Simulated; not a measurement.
## Cd_Ca in CaO (Fm-3m), charge −1

How does the lattice of CaO (Fm-3m) respond to Cd_Ca at charge −1, and which states lie at the filling edge? The model is a cell of 54 host atoms with 1 Ca taken out and 1 Cd put in.

Program: an electronic-structure code. Level of theory: plane-wave PAW DFT, r2SCAN; relaxation and single points of a defect supercell at fixed charge in a uniform background. Results are calculated unless marked as measured.

## Step 1: The structure

The cell holds 54 atoms: 26 Ca, 27 O and 1 Cd. Cell: a = 10.173 Å, b = 10.173 Å, c = 10.173 Å, α = 60.0°, β = 60.0°, γ = 60.0°. It derives from CaO (space group Fm-3m). Nearest the centre at fractional (0.667, 0.667, 0.333): Cd51 at 0.00 Å, O28 at 2.40 Å, O44 at 2.40 Å, O32 at 2.40 Å, O34 at 2.40 Å, O46 at 2.40 Å, O50 at 2.40 Å, Ca21 at 3.39 Å. The cell carries charge −1.

Known beforehand: the electronic dielectric constant, 3.85, and the static one, 16.67, computed on the host (DFPT, PBEsol, on the r2SCAN cell), and a cell off the functional's own equilibrium shifts the ionic part.

The cell's shortest repeat is 10.2 Å.

The total moment is held at 1 μB.

## Step 2: Geometry, r2SCAN

Each atom starts 0.05 Å or so off its site in a random direction: a symmetric start keeps its symmetry, and would miss off-centre moves and Jahn–Teller distortions. Forces are taken at one point at (¼, ¼, ¼). The cell holds 1 electron more than the neutral one, with a uniform background that keeps it neutral on the whole. The electron count is odd, so at least one spin is unpaired; this run locks the moment at 1 μB.

File qm1_M1.relax/input.yaml:

```yaml
crystal:
  lattice:
    - [0.0, 7.19307716, 7.19307716]
    - [7.19307716, 0.0, 7.19307716]
    - [7.19307716, 7.19307716, 0.0]
  atoms:
    - { symbol: Ca, position: [0.0, 0.0, 0.0] }
    - { symbol: O, position: [0.16666667, 0.16666667, 0.16666667] }
    - { symbol: Ca, position: [0.0, 0.0, 0.33333333] }
    - { symbol: O, position: [0.16666667, 0.16666667, 0.5] }
    - { symbol: Ca, position: [0.0, 0.0, 0.66666667] }
    - { symbol: O, position: [0.16666667, 0.16666667, 0.83333333] }
    - { symbol: Ca, position: [0.0, 0.33333333, 0.0] }
    - { symbol: O, position: [0.16666667, 0.5, 0.16666667] }
    - { symbol: Ca, position: [0.0, 0.33333333, 0.33333333] }
    - { symbol: O, position: [0.16666667, 0.5, 0.5] }
    - { symbol: Ca, position: [0.0, 0.33333333, 0.66666667] }
    - { symbol: O, position: [0.16666667, 0.5, 0.83333333] }
    - { symbol: Ca, position: [0.0, 0.66666667, 0.0] }
    - { symbol: O, position: [0.16666667, 0.83333333, 0.16666667] }
    - { symbol: Ca, position: [0.0, 0.66666667, 0.33333333] }
    - { symbol: O, position: [0.16666667, 0.83333333, 0.5] }
    - { symbol: Ca, position: [0.0, 0.66666667, 0.66666667] }
    - { symbol: O, position: [0.16666667, 0.83333333, 0.83333333] }
    - { symbol: Ca, position: [0.33333333, 0.0, 0.0] }
    - { symbol: O, position: [0.5, 0.16666667, 0.16666667] }
    - { symbol: Ca, position: [0.33333333, 0.0, 0.33333333] }
    - { symbol: O, position: [0.5, 0.16666667, 0.5] }
    - { symbol: Ca, position: [0.33333333, 0.0, 0.66666667] }
    - { symbol: O, position: [0.5, 0.16666667, 0.83333333] }
    - { symbol: Ca, position: [0.33333333, 0.33333333, 0.0] }
    - { symbol: O, position: [0.5, 0.5, 0.16666667] }
    - { symbol: Ca, position: [0.33333333, 0.33333333, 0.33333333] }
    - { symbol: O, position: [0.5, 0.5, 0.5] }
    - { symbol: Ca, position: [0.33333333, 0.33333333, 0.66666667] }
    - { symbol: O, position: [0.5, 0.5, 0.83333333] }
    - { symbol: Ca, position: [0.33333333, 0.66666667, 0.0] }
    - { symbol: O, position: [0.5, 0.83333333, 0.16666667] }
    - { symbol: Ca, position: [0.33333333, 0.66666667, 0.33333333] }
    - { symbol: O, position: [0.5, 0.83333333, 0.5] }
    - { symbol: Ca, position: [0.33333333, 0.66666667, 0.66666667] }
    - { symbol: O, position: [0.5, 0.83333333, 0.83333333] }
    - { symbol: Ca, position: [0.66666667, 0.0, 0.0] }
    - { symbol: O, position: [0.83333333, 0.16666667, 0.16666667] }
    - { symbol: Ca, position: [0.66666667, 0.0, 0.33333333] }
    - { symbol: O, position: [0.83333333, 0.16666667, 0.5] }
    - { symbol: Ca, position: [0.66666667, 0.0, 0.66666667] }
    - { symbol: O, position: [0.83333333, 0.16666667, 0.83333333] }
    - { symbol: Ca, position: [0.66666667, 0.33333333, 0.0] }
    - { symbol: O, position: [0.83333333, 0.5, 0.16666667] }
    - { symbol: Ca, position: [0.66666667, 0.33333333, 0.33333333] }
    - { symbol: O, position: [0.83333333, 0.5, 0.5] }
    - { symbol: Ca, position: [0.66666667, 0.33333333, 0.66666667] }
    - { symbol: O, position: [0.83333333, 0.5, 0.83333333] }
    - { symbol: Ca, position: [0.66666667, 0.66666667, 0.0] }
    - { symbol: O, position: [0.83333333, 0.83333333, 0.16666667] }
    - { symbol: Cd, position: [0.66666667, 0.66666667, 0.33333333] }
    - { symbol: O, position: [0.83333333, 0.83333333, 0.5] }
    - { symbol: Ca, position: [0.66666667, 0.66666667, 0.66666667] }
    - { symbol: O, position: [0.83333333, 0.83333333, 0.83333333] }
  host:
    repeats: [3, 3, 3]
    atoms:
      - { symbol: Ca, position: [0.0, 0.0, 0.0] }
      - { symbol: O, position: [0.5, 0.5, 0.5] }
total_charge: -1
basis:
  ecutwfc: 500
  xc_grid: 2
hamiltonian:
  xc: r2scan
  pseudopotentials: { kind: paw, paw: { folder: soft_1 } }
kpoints:
  mp_grid: { grid: [1, 1, 1], shift: [0.25, 0.25, 0.25] }
magnetization:
  spin_polarized: true
  initial_magnetization: 1
  spin_locking: { lock_magnetization: hard }
scf:
  occupations: { method: fixed }
  max_iter: 60
output:
  forces: true
  charged_corrections:
    epsilon: 3.85
    static_epsilon: 16.67
    defect_position: [0.666667, 0.666667, 0.333333]
relax:
  f_tol: 0.02
  max_steps: 80
  random_displacement: { amplitude: 0.05, seed: 8338 }
checkpoint:
  write: "../qm1_M1.relax.run"
  compress: false
  write_wavefunctions: true
  write_every: 100000
```

On the command line:

```
dft run input.yaml --threads 4 --pin off --max-ram 15073MiB --backend cpu --events-out ev --progress --plain --runs-dir out
```

Numbers of over 12 decimals in the logs are rounded to 6 here.

The program printed:

```text
[... repeated set-up lines and file paths are left out, and long positions are rounded to six places ...]
Warning: This run holds its total moment fixed (magnetization.spin_locking.lock_magnetization: hard) and mixes its density by anderson or broyden (scf.mixing.algorithm, typed or taken by auto). [...]
Engine: dft, aarch64-unknown-linux-gnu
Pseudopotentials: kind: paw
Pseudopotential: Ca, paw, valence charge 10, recommended cutoff 500 eV (meta_gga), soft_1/Ca.paw
Pseudopotential: O, paw, valence charge 6, recommended cutoff 500 eV (meta_gga), soft_1/O.paw
Pseudopotential: Cd, paw, valence charge 20, recommended cutoff 500 eV (meta_gga), soft_1/Cd.paw
Functional definition: r2SCAN
  parameter k0 = 0.174
  parameter k1 = 0.065
  parameter a1 = 4.9479
  exchange = r2scan_x(k0 = k0, k1 = k1, a1 = a1)
  correlation = r2scan_c
Crystal: 54 atoms, lattice volume = 744.345 Å³
Basis set: ecut = 500 eV, 18883 PW (Γ), exchange–correlation on 150×150×150 points (8 copies of the dense FFT grid, shifted against one another)
Bands: 276, of which v1, the nominal top of the filled ones, is band 222 counted from 1 (221 counted from 0)
Symmetry: 1 space group operations
k-points: 1
Non-local potential: Ca, projectors of the file, l = 0: 3, l = 1: 2, l = 2: 2
Non-local potential: O, projectors of the file, l = 0: 2, l = 1: 2, l = 2: 1
Non-local potential: Cd, projectors of the file, l = 0: 3, l = 1: 2, l = 2: 2, l = 3: 1
PAW form: soft (Blöchl's): semilocal exchange-correlation on the pseudo side does not see the compensation charge
PAW frozen core: Ca, regenerated for the run's functional (the file was generated under x = pbe(κ = 0.804, μ = 0.219515), c = pbe(β = 0.066725))
PAW frozen core: O, regenerated for the run's functional (the file was generated under x = pbe(κ = 0.804, μ = 0.219515), c = pbe(β = 0.066725))
PAW frozen core: Cd, regenerated for the run's functional (the file was generated under x = pbe(κ = 0.804, μ = 0.219515), c = pbe(β = 0.066725))
PAW one-centre angular grid: Ca, 302 points (default); XC on 160 Gauss nodes
PAW one-centre angular grid: O, 302 points (default); XC on 160 Gauss nodes
PAW one-centre angular grid: Cd, 590 points (default); XC on 160 Gauss nodes
Initial density: superposition of atomic densities (chi_scale 0.1, normalization cell, long waves kept (reshape's long-wave potential 0.04 eV rms))
Starting moments: Σ|m| = 1 μB on 54 of 54 sites
Initial wavefunctions: pseudopotential atomic-orbital guess
Functional: x = r2scan, c = r2scan; τ floored in thin density (d = 2e-4 eV/Å³)
SCF iter   1: F=—  HF=-71075.554346 eV  |F-HF|=—  |Δ(HF+E_count)|=         —  Δρ=4.54e-2 (↑4.54e-2 ↓4.46e-2)  dr2=5.47e1  dr2_τ=3.06e-1  dr2_m=9.27e-3  M=1.000 μB ∫|m|=1.009 μB  β_m=1.20  ethr=3.10e-3  ⟨swp⟩=5.0  Hψ=1710  notcnv=0  defer=108
preconditioner: auto → Resta (q_TF=auto, 2.502 Å⁻¹)  ε∞=3.2  [insulator: Δε(μ)=0.003 eV  Ē_g=17.858 eV  n_scr=180 (ndim 8)  ℏωp=26.6 eV  f_vac=0.000  ε∞_Penn≈3.2]
spin=Collinear: Resta preconditioning applied to the charge; magnetization (m = ρ↑ − ρ↓) channel mixes plain (no charge-response kernel on spin).
SCF iter   2: F=—  HF=-71069.425838 eV  |F-HF|=—  |Δ(HF+E_count)|=    6.13e0  Δρ=1.89e-2 (↑1.89e-2 ↓1.88e-2)  dr2=1.16e1  dr2_τ=2.24e-1  dr2_m=5.63e-4  M=1.000 μB ∫|m|=1.049 μB  β_m=1.20  ethr=3.10e-3  ⟨swp⟩=3.0  Hψ=1202  notcnv=0  defer=104  κ⁻¹=1.0e0(r=1)
SCF iter   3: F=—  HF=-71068.993906 eV  |F-HF|=—  |Δ(HF+E_count)|=   4.32e-1  Δρ=1.17e-2 (↑1.17e-2 ↓1.17e-2)  dr2=4.84e0  dr2_τ=4.90e-2  dr2_m=8.78e-5  M=1.000 μB ∫|m|=1.084 μB  β_m=1.20  ethr=2.63e-3  ⟨swp⟩=2.5  Hψ=797  notcnv=0  defer=104  κ⁻¹=3.5e-2(r=2)
SCF iter   4: F=—  HF=-71070.024654 eV  |F-HF|=—  |Δ(HF+E_count)|=    1.03e0  Δρ=4.49e-3 (↑4.48e-3 ↓4.49e-3)  dr2=5.41e-1  dr2_τ=8.10e-3  dr2_m=2.92e-4  M=1.000 μB ∫|m|=1.121 μB  β_m=1.20  ethr=1.09e-3  ⟨swp⟩=3.5  Hψ=952  notcnv=0  defer=102  κ⁻¹=7.3e-3(r=3)
SCF iter   5: F=—  HF=-71070.195788 eV  |F-HF|=—  |Δ(HF+E_count)|=   1.71e-1  Δρ=5.03e-3 (↑5.03e-3 ↓2.69e-3)  dr2=7.77e-1  dr2_τ=8.51e-3  dr2_m=3.53e-2  M=1.000 μB ∫|m|=1.086 μB  β_m=1.20  ethr=1.22e-4  ⟨swp⟩=3.5  Hψ=767  notcnv=0  defer=102  κ⁻¹=6.4e-3(r=4)
SCF iter   6: F=—  HF=-71070.193210 eV  |F-HF|=—  |Δ(HF+E_count)|=   2.58e-3  Δρ=4.72e-3 (↑4.72e-3 ↓2.63e-3)  dr2=7.20e-1  dr2_τ=7.37e-3  dr2_m=2.86e-2  M=1.000 μB ∫|m|=1.080 μB  β_m=1.20  ethr=1.22e-4  ⟨swp⟩=1.5  Hψ=457  notcnv=0  defer=102  κ⁻¹=1.4e-5(r=5)
SCF iter   7: F=—  HF=-71070.178694 eV  |F-HF|=—  |Δ(HF+E_count)|=   1.45e-2  Δρ=2.73e-3 (↑2.73e-3 ↓1.74e-3)  dr2=1.43e-1  dr2_τ=2.41e-3  dr2_m=6.79e-3  M=1.000 μB ∫|m|=1.108 μB  β_m=1.20  ethr=1.22e-4  ⟨swp⟩=3.0  Hψ=635  notcnv=0  defer=105  κ⁻¹=8.3e-6(r=6)
SCF iter   8: F=—  HF=-71070.218154 eV  |F-HF|=—  |Δ(HF+E_count)|=   3.95e-2  Δρ=2.56e-3 (↑2.56e-3 ↓5.24e-4)  dr2=1.76e-1  dr2_τ=1.70e-3  dr2_m=1.10e-2  M=1.000 μB ∫|m|=1.104 μB  β_m=1.20  ethr=3.23e-5  ⟨swp⟩=3.0  Hψ=602  notcnv=0  defer=105  κ⁻¹=8.3e-6(r=7)
SCF iter   9: F=—  HF=-71070.208398 eV  |F-HF|=—  |Δ(HF+E_count)|=   9.76e-3  Δρ=1.69e-3 (↑1.69e-3 ↓3.00e-4)  dr2=8.56e-2  dr2_τ=7.48e-4  dr2_m=4.83e-3  M=1.000 μB ∫|m|=1.098 μB  β_m=1.20  ethr=3.23e-5  ⟨swp⟩=2.5  Hψ=630  notcnv=0  defer=105  κ⁻¹=5.9e-6(r=8)
SCF iter  10: F=—  HF=-71070.202856 eV  |F-HF|=—  |Δ(HF+E_count)|=   5.54e-3  Δρ=1.07e-3 (↑1.07e-3 ↓2.28e-4)  dr2=3.42e-2  dr2_τ=2.97e-4  dr2_m=1.81e-3  M=1.000 μB ∫|m|=1.095 μB  β_m=1.20  ethr=1.93e-5  ⟨swp⟩=2.5  Hψ=698  notcnv=0  defer=105  κ⁻¹=2.7e-5(r=8)
SCF iter  11: F=—  HF=-71070.200341 eV  |F-HF|=—  |Δ(HF+E_count)|=   2.52e-3  Δρ=3.11e-4 (↑3.11e-4 ↓1.71e-4)  dr2=2.86e-3  dr2_τ=2.50e-5  dr2_m=1.13e-4  M=1.000 μB ∫|m|=1.091 μB  β_m=1.20  ethr=7.72e-6  ⟨swp⟩=3.0  Hψ=632  notcnv=0  defer=105  κ⁻¹=2.7e-5(r=8)
SCF iter  12: F=—  HF=-71070.201970 eV  |F-HF|=—  |Δ(HF+E_count)|=   1.63e-3  Δρ=2.18e-4 (↑2.18e-4 ↓1.09e-4)  dr2=1.53e-3  dr2_τ=1.47e-5  dr2_m=7.28e-5  M=1.000 μB ∫|m|=1.091 μB  β_m=1.20  ethr=6.45e-7  ⟨swp⟩=2.0  Hψ=556  notcnv=0  defer=105  κ⁻¹=1.9e-5(r=8)
SCF iter  13: F=—  HF=-71070.201962 eV  |F-HF|=—  |Δ(HF+E_count)|=   8.34e-6  Δρ=1.01e-4 (↑1.01e-4 ↓5.32e-5)  dr2=2.70e-4  dr2_τ=2.31e-6  dr2_m=1.24e-5  M=1.000 μB ∫|m|=1.090 μB  β_m=1.20  ethr=3.46e-7  ⟨swp⟩=2.5  Hψ=627  notcnv=0  defer=105  κ⁻¹=3.1e-5(r=8)
SCF iter  14: F=—  HF=-71070.201964 eV  |F-HF|=—  |Δ(HF+E_count)|=   2.72e-6  Δρ=4.34e-5 (↑4.34e-5 ↓3.35e-5)  dr2=5.73e-5  dr2_τ=4.23e-7  dr2_m=1.11e-6  M=1.000 μB ∫|m|=1.090 μB  β_m=1.20  ethr=6.10e-8  ⟨swp⟩=2.0  Hψ=622  notcnv=0  defer=105  κ⁻¹=1.0e-5(r=8)
[...]
SCF iter   2: F=—  HF=-71071.204924 eV  |F-HF|=—  |Δ(HF+E_count)|=   3.77e-3  Δρ=1.58e-4 (↑1.57e-4 ↓1.58e-4)  dr2=6.40e-4  dr2_τ=1.22e-5  dr2_m=1.83e-6  M=1.000 μB ∫|m|=1.110 μB  β_m=1.20  ethr=4.50e-7  ⟨swp⟩=2.5  Hψ=1041  notcnv=0  defer=104  κ⁻¹=1.0e0(r=1)
SCF iter   3: F=—  HF=-71071.204849 eV  |F-HF|=—  |Δ(HF+E_count)|=   7.56e-5  Δρ=9.23e-5 (↑8.90e-5 ↓9.23e-5)  dr2=1.84e-4  dr2_τ=3.75e-6  dr2_m=3.28e-7  M=1.000 μB ∫|m|=1.110 μB  β_m=1.20  ethr=1.44e-7  ⟨swp⟩=2.0  Hψ=626  notcnv=0  defer=102  κ⁻¹=2.8e-2(r=2)
SCF iter   4: F=—  HF=-71071.204877 eV  |F-HF|=—  |Δ(HF+E_count)|=   2.80e-5  Δρ=3.46e-5 (↑3.46e-5 ↓3.36e-5)  dr2=2.02e-5  dr2_τ=5.66e-7  dr2_m=1.05e-7  M=1.000 μB ∫|m|=1.110 μB  β_m=1.20  ethr=4.16e-8  ⟨swp⟩=2.0  Hψ=826  notcnv=0  defer=99  κ⁻¹=1.6e-3(r=3)
SCF iter   5: F=—  HF=-71071.206290 eV  |F-HF|=—  |Δ(HF+E_count)|=   1.41e-3  Δρ=1.69e-5 (↑1.64e-5 ↓1.69e-5)  dr2=5.73e-6  dr2_τ=1.38e-7  dr2_m=4.01e-8  M=1.000 μB ∫|m|=1.110 μB  β_m=1.20  ethr=4.55e-9  ⟨swp⟩=2.0  Hψ=632  notcnv=0  defer=99  κ⁻¹=4.3e-4(r=4)
SCF iter   6: F=—  HF=-71071.206291 eV  |F-HF|=—  |Δ(HF+E_count)|=   1.20e-6  Δρ=6.05e-6 (↑6.05e-6 ↓5.72e-6)  dr2=9.24e-7  dr2_τ=1.95e-8  dr2_m=1.16e-8  M=1.000 μB ∫|m|=1.110 μB  β_m=1.20  ethr=1.29e-9  ⟨swp⟩=2.0  Hψ=890  notcnv=0  defer=99  κ⁻¹=1.2e-4(r=5)
SCF iter   7: F=—  HF=-71071.206291 eV  |F-HF|=—  |Δ(HF+E_count)|=   2.23e-7  Δρ=2.81e-6 (↑2.81e-6 ↓2.66e-6)  dr2=1.36e-7  dr2_τ=4.20e-9  dr2_m=1.01e-9  M=1.000 μB ∫|m|=1.110 μB  β_m=1.20  ethr=2.09e-10  ⟨swp⟩=2.0  Hψ=649  notcnv=0  defer=99  κ⁻¹=1.9e-5(r=6)
SCF iter   8: F=-71071.206291 eV  HF=-71071.206291 eV  |F-HF|=1.45e-8  |Δ(HF+E_count)|=   4.85e-8  Δρ=1.83e-6 (↑1.76e-6 ↓1.83e-6)  dr2=4.47e-8  dr2_τ=1.48e-9  dr2_m=1.55e-10  M=1.000 μB ∫|m|=1.110 μB  ethr=2.26e-11  ⟨swp⟩=3.0  Hψ=1174  notcnv=0
SCF 7 converged in 8 iterations: F = -71071.206291 eV  dr2 = 4.47e-8
relax step   7: F+E_penalty+E_count = -71071.20629099 eV  Δ(F+E_penalty+E_count) = -2.204e-3 eV  max|allowed force component| = 5.821e-3 eV/Å  Δτ_max = 0.0092 Å  (8 SCF iters, accepted)
NSCF: frozen V_eff on 1 k-points
the band table was solved once a step of the walk had ended and its energy, with any forces and stress, was formed, with the checks that follow a solve (2524 applications of the Hamiltonian). They found nothing against the state; [...]
iter 1 solved again at ethr=1.01e-11 eV; its pass at ethr=3.10e-3 eV (dr2=4.49e-8 eV) is discarded
SCF iter   1: F=—  HF=-71071.206291 eV  |F-HF|=—  |Δ(HF+E_count)|=         —  Δρ=1.84e-6 (↑1.76e-6 ↓1.84e-6)  dr2=4.48e-8  dr2_τ=1.49e-9  dr2_m=1.54e-10  M=1.000 μB ∫|m|=1.110 μB  β_m=1.20  ethr=1.01e-11  ⟨swp⟩=1.0  Hψ=1536  notcnv=0
SCF iter   2: F=-71071.206291 eV  HF=-71071.206291 eV  |F-HF|=1.02e-8  |Δ(HF+E_count)|=   8.95e-9  Δρ=1.31e-6 (↑1.31e-6 ↓1.30e-6)  dr2=2.47e-8  dr2_τ=8.42e-10  dr2_m=6.78e-12  M=1.000 μB ∫|m|=1.110 μB  ethr=1.01e-11  ⟨swp⟩=2.0  Hψ=1003  notcnv=0
SCF 8 converged in 2 iterations: F = -71071.206291 eV  dr2 = 2.47e-8
NSCF: frozen V_eff on 1 k-points
the band table was solved once a step of the walk had ended and its energy, with any forces and stress, was formed, with the checks that follow a solve (1752 applications of the Hamiltonian). They found nothing against the state; [...]
SCF converged after 2 iterations
Stability not checked: this state was not tested for a lower state beside it, because the mixer in use, unlike msr1, does not test its closes by its own steps (another_mixer; see scf.mixing.algorithm and scf.lower_state_search)
Magnetization: 1.0000 μB (222.0000 up, 221.0000 down)
Absolute magnetization: 1.1203 μB (∫|ρ↑−ρ↓|, with the PAW one-centre terms)
Spin contamination: 0.0023 ħ² per cell (⟨S²⟩ above its minimum at these occupations)
Per-site moments (μB) at R_I (Å): [(0.00344673, 0.929741), (0.000406148, 0.987468), (0.000148226, 0.987335), [... 51 left out ...]
Free energy (F): -71071.206291 eV
Harris-Foulkes:  -71071.206291 eV  (|F-HF|=1.02e-8)
Internal energy: -71071.206291 eV  (E = F + TS)
E sigma→0 (E₀):  -71071.206291 eV
Fermi energy:    11.255129 (↑ 11.255129, ↓ 7.583785) eV
--- Per-component energies (eV) ---
  E_band       = -3362.286353
  E_kinetic    = 11726.495593
  E_local      = -26974.030665  (includes V_loc(G=0)·N_el)
  E_nonlocal   = 3850.135236
  E_hartree    = 9454.210014
  E_xc         = -5434.825769
  E_vxc        = -7745.129264  (∫ρ·V_xc dr)
  E_paw        = -31219.553095  (= ΣΔE_a)
  E_vpaw       = -3605.447661  (= ΣTr[D̂ρ^β])
  E_aug_tail   = 0.007338  (compensation charges beyond the density's cutoff)
  E_vtau       = 477.263357  (kinetic-family band-sum trace: ∫τ·v_τ [+ j·A + Jᵃ·Aᵃ] dr)
  E_ewald      = -32466.480462
  E_core_change = -7.164479  (= ΣΔE_core)
  E_smearing   = -0.000000  (= −TS)
  E_closure    = -0.000000  (closes the sum)
  E_deformation_potential = -19.277083  (in the stress; not in F)
  Σ components = -71071.206291   (vs F -71071.206291, Δ=0.00e0)
--- Forces (eV/Å), atoms counted from 1 ---
  atom   1  Ca     0.00036821    -0.00116221     0.00044333
  atom   2  O      0.00082808     0.00007118     0.00092351
  [... 25 atoms left out ...]
  atom  28  O     -0.00076492    -0.00024716     0.00108617
  [... 3 atoms left out ...]
  atom  32  O      0.00004218     0.00119513     0.00189971
  atom  33  Ca     0.00020820    -0.00038158     0.00053630
  atom  34  O      0.00056263     0.00012279     0.00146614
  atom  35  Ca     0.00007345     0.00016298    -0.00064588
  [... 8 atoms left out ...]
  atom  44  O      0.00051038     0.00179833     0.00114445
  atom  45  Ca    -0.00455188    -0.00015485    -0.00305239
  atom  46  O     -0.00236829    -0.00259223     0.00171171
  [... 3 atoms left out ...]
  atom  50  O     -0.00044163     0.00125942    -0.00017273
  atom  51  Cd     0.00035376    -0.00420028     0.00044987
  [... 3 atoms left out ...]
  max |Σ_I F_I| component: 7.83e-2 eV/Å
--- Charged-cell corrections in eV (Makov–Payne, q = -1.000 e, ε = 16.670) ---
  F (periodic)     = -71071.206291  (uncorrected; the corrections below are reported, never added to it)
  E_corr1          = +0.137647  (monopole, q²α_M/2εL)
  F Makov-Payne    = -71071.068644  (F + E_corr1; no measured alignment; for a localised charge, not one spread in a band: unchecked)
  no potential alignment in this run, which stands beside a crystal: run the host's input off dft write-host-input, and read the two finished runs by dft place-levels (neither reads a slab, a wire or a sheet, whose cell leaves a vacuum)
--- Band table (eV) ---
  k-point 0 ↑: bands = ["-94.9057", "-55.0586", "-55.0578", "-55.0577", [... 268 left out ...] "15.9876", "15.9916", "16.0095", "16.0097"]
  k-point 0 ↓: bands = ["-94.8831", "-55.0342", "-55.0339", "-55.0339", [... 268 left out ...] "15.9911", "15.9992", "16.0155", "16.0156"]
--- Relaxed structure (7 steps of the walk, 6 accepted, 0 SCFs on fresh bases) ---
  F+E_penalty+E_count = -71071.20629099 eV   max|allowed force component| = 5.821e-3 eV/Å
  atoms:
    - { symbol: Ca, position: [0.002556, 0.001677, -0.002311] }
    - { symbol: O, position: [0.167898, 0.167061, 0.166340] }
    [... 25 atoms left out ...]
    - { symbol: O, position: [0.489765, 0.488990, 0.510401] }
    [... 3 atoms left out ...]
    - { symbol: O, position: [0.489840, 0.844963, 0.154410] }
    - { symbol: Ca, position: [0.336878, 0.667016, 0.332382] }
    - { symbol: O, position: [0.489874, 0.845044, 0.510391] }
    - { symbol: Ca, position: [0.336776, 0.667039, 0.663437] }
    [... 8 atoms left out ...]
    - { symbol: O, position: [0.845789, 0.489046, 0.154351] }
    - { symbol: Ca, position: [0.667827, 0.336120, 0.332383] }
    - { symbol: O, position: [0.845863, 0.489069, 0.510441] }
    [... 3 atoms left out ...]
    - { symbol: O, position: [0.845833, 0.845055, 0.154418] }
    - { symbol: Cd, position: [0.667887, 0.666932, 0.332511] }
    [... 3 atoms left out ...]
```

Wall time 5.5 min (4 threads of Arm Neoverse V1, shared host); peak memory 3.3 GiB.

The steps of the relaxation:

```csv
step,energy less that of the first step (eV),largest force component (eV/Å)
1,0.0000,0.6434
2,0.0969,0.7382
3,-0.5069,0.8116
4,-0.8764,0.4489
5,-0.9634,0.2110
6,-1.0021,0.0614
7,-1.0043,0.0058
```

Relaxation step 2 was tried and not accepted.

The atoms that moved most (Å, from the sites as typed, ahead of the random displacement, the mean shift of all atoms taken out):

```csv
atom,dx,dy,dz,length
O28,0.000,0.000,-0.164,0.164
O46,0.001,0.164,0.000,0.164
O44,-0.163,-0.001,0.000,0.163
O34,0.163,0.000,0.000,0.163
O50,0.000,0.000,0.163,0.163
O32,0.000,-0.163,-0.001,0.163
Ca49,0.018,0.018,0.000,0.025
Ca39,-0.017,0.000,-0.017,0.025
```

The largest force component ends at 0.0058 eV/Å, within the tolerance of 0.02 eV/Å. The energy fell by 1.00 eV, counted from the randomly displaced start.

Neighbours of Cd51 at the end:

```csv
atom,distance (Å)
O46,2.560
O34,2.561
O44,2.561
O28,2.561
O50,2.561
O32,2.562
Ca53,3.365
Ca47,3.366
Ca15,3.366
Ca45,3.366
Ca9,3.366
Ca39,3.367
Ca49,3.367
Ca35,3.367
Ca13,3.367
Ca33,3.367
```

(Continued in part 2 of 2.)

[Logs are printed without paths, hosts, clocks, repeated set-up lines and the standing remarks that a program may print on its own settings, such as how far it seeks lower states.]

[Hosts, paths, dates, database ids (printed as entryN), source tags and the programs' standing remarks are cut or masked in the printed files.]

[A defect's name tells the site on which it was built; relaxed atoms can leave that site.]

[For some hosts the program warned that the k-mesh of the response run may be too coarse for force constants and the static dielectric constant; such warnings are not shown here.]
